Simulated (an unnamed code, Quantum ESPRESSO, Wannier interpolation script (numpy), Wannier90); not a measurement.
# ZnAg: spin Hall conductivity from Wannier functions

How well does ZnAg turn a charge current into a spin current?

Main program and level: unnamed code; PBE, plane waves, spinors with spin–orbit coupling; Wannier interpolation.

Report form: the programs' logs are mostly left out.

### 1. The starting structure

Symmetry: Pm-3m, No. 221, cubic system. Conventional cell: a = 3.156 Å, b = 3.156 Å, c = 3.156 Å, α = 90.00°, β = 90.00°, γ = 90.00°. Nearest to Zn lie 8 Ag at 2.73 Å. Nearest to Ag lie 8 Zn at 2.73 Å. Farther neighbours are not listed.

The cell is taken from the Crystallography Open Database. 

### 2. SCF on spinors

A spin Hall current needs spin–orbit coupling here, so the states are spinors from the start. The run fixes the density and the energy scale for the windows of the Wannier step. A path through the zone is solved too, as a test for the model.

The input, input.yaml:

```yaml
crystal:
  lattice:
    - [3.156, 0.0, 0.0]
    - [0.0, 3.156, 0.0]
    - [0.0, 0.0, 3.156]
  atoms:
    - { symbol: Zn, position: [0.5, 0.5, 0.5] }
    - { symbol: Ag, position: [0.0, 0.0, 0.0] }
kpoints:
  mp_grid: { grid: [7, 7, 7] }
  band_path:
    path:
      - [0.0, 0.0, 0.0]
      - [0.0, 0.5, 0.0]
      - [0.5, 0.5, 0.0]
      - [0.0, 0.0, 0.0]
      - [0.5, 0.5, 0.5]
      - [0.0, 0.5, 0.0]
    npoints: 15
scf:
  occupations: { method: fermi_dirac, width: 0.05 }
  n_extra_bands: 15
  max_iter: 120
hamiltonian:
  xc: pbe
  pseudopotentials: { kind: nc_fr }
magnetization:
  noncollinear: true
  spin_orbit: true
basis:
  ecutwfc: 910.0
output:
  write_bands: true
  eigenvalues: true
checkpoint:
  write: ck
```

Launch:

```sh
$ dft run input.yaml --threads 2 --pin off --max-ram 6144MiB --backend cpu --events-out ev --progress --plain --runs-dir out
```

Wall time 22 s (2 threads of Arm Neoverse V2, shared host); peak memory 0.58 GiB.

Numbers from this step:

- Fermi energy: 17.12 eV

The run, held to time reversal, converged; its Fermi energy lies at 17.12 eV on this program's zero.

The cutoff lies under the one recommended for these potentials, to save time; total energies need not be converged at it.

### 3. Overlaps and projections

The dense sums are done on a tight-binding model made from this coarse mesh. The frozen window covers the Fermi energy, where the model has to be best; the outer window reaches high to give the trial orbitals states to project on.

Trial orbitals: Zn 4s, Zn 4p, Zn 3d, Ag 5s, Ag 5p and Ag 4d (36 spinor functions). The windows are counted from the Fermi energy of the run before: outer to 39.6 eV above it, frozen to 3.0 eV.

input.yaml, the sections that differ from step 2:

```yaml
kpoints:
  mp_grid: { grid: [7, 7, 7] }
checkpoint:
  read: ck
  post_process_only: true
output:
  wannier:
    kmesh: [4, 4, 4]
    projections:
      - { species: Zn, l: s, shell: 4 }
      - { species: Zn, l: p, shell: 4 }
      - { species: Zn, l: d, shell: 3 }
      - { species: Ag, l: s, shell: 5 }
      - { species: Ag, l: p, shell: 5 }
      - { species: Ag, l: d, shell: 4 }
    seedname: w
    disentanglement: { window: [7.38, 56.77], frozen_window: [7.38, 20.12] }
# crystal, scf, hamiltonian, magnetization, basis: as in step 2
```

It took 47 s on 2 threads; peak memory 0.84 GiB.

The run warns that some states missed the solver's threshold; the test on the path below shows whether that reached the model.

The run wrote the overlaps, projections and energies for the next step.

### 4. Sums over the zone

The spin Berry curvature peaks sharply where spin–orbit coupling splits states near the Fermi energy, so the sum is repeated on finer meshes, and a temperature smooths the occupation step.

A script picks the subspace from the projections, lowers the spread by a short descent, and takes spin and orbital operators from the orthonormalised projections. Pairs of states closer than 0.02 eV are damped in the spin and orbital sums (the key broadening serves the optics alone). Meshes are rounded to multiples of the Wannier mesh, and the results are averaged over the point group, which imposes its zeros and equalities. The tops of the windows are set anew from the energies on the Wannier mesh. 

The input, berry.in:

```
seed = w
model = projections
fermi_energy = 17.12180
temperature = 100
threads = 2
electrons = 23
meshes = 24 24 24  52 52 52  80 80 80
reduce_mesh = true
outer_window = 7.38 55.41
frozen_window = 7.38 20.12
subspace_iterations = 15
spread_steps = 150
start = atomic
broadening = 0.1
bands_file = bands.tsv
path = 0 0 0  0 0.5 0  0.5 0.5 0  0 0 0  0.5 0.5 0.5  0 0.5 0
check_window = 1.5
```

Launch:

```sh
$ python berry.py berry.in
```

The job ended after 52 s (2 threads; peak memory 0.33 GiB; 98 s of CPU time).

The model misses the run's bands near the Fermi energy by more than 50 meV r.m.s. or 400 meV, so its sums are not taken as properties.

Read from the output:

- least singular value of the projections: 0.09833
- miss along the path near the Fermi energy, r.m.s.: 0.1087 eV
- miss along the path near the Fermi energy, largest: 0.2562 eV

### 5. Results

| Property | Result |
| --- | --- |
| Hall conductivities | none obtained |

No Hall value is taken from this chain: the model missed its limits, as told above.

[Logs and program files are shortened in this print: banners, set-up blocks, solver, clock and traceback lines can be left out without a mark of their own.]

[Logs are printed without paths, hosts, clocks, repeated set-up lines and the standing remarks that a program may print on its own settings, such as how far it seeks lower states.]

[Hosts, paths, dates, database ids (printed as entryN), source tags and the programs' standing remarks are cut or masked in the printed files.]

[Where a cell is said to come from a database of computed structures, the database is the Materials Project.]

[Lattice constants of own cells that a recipe calls measured were typed without a cited source.]

[This study's Quantum ESPRESSO runs used version 7.5.]
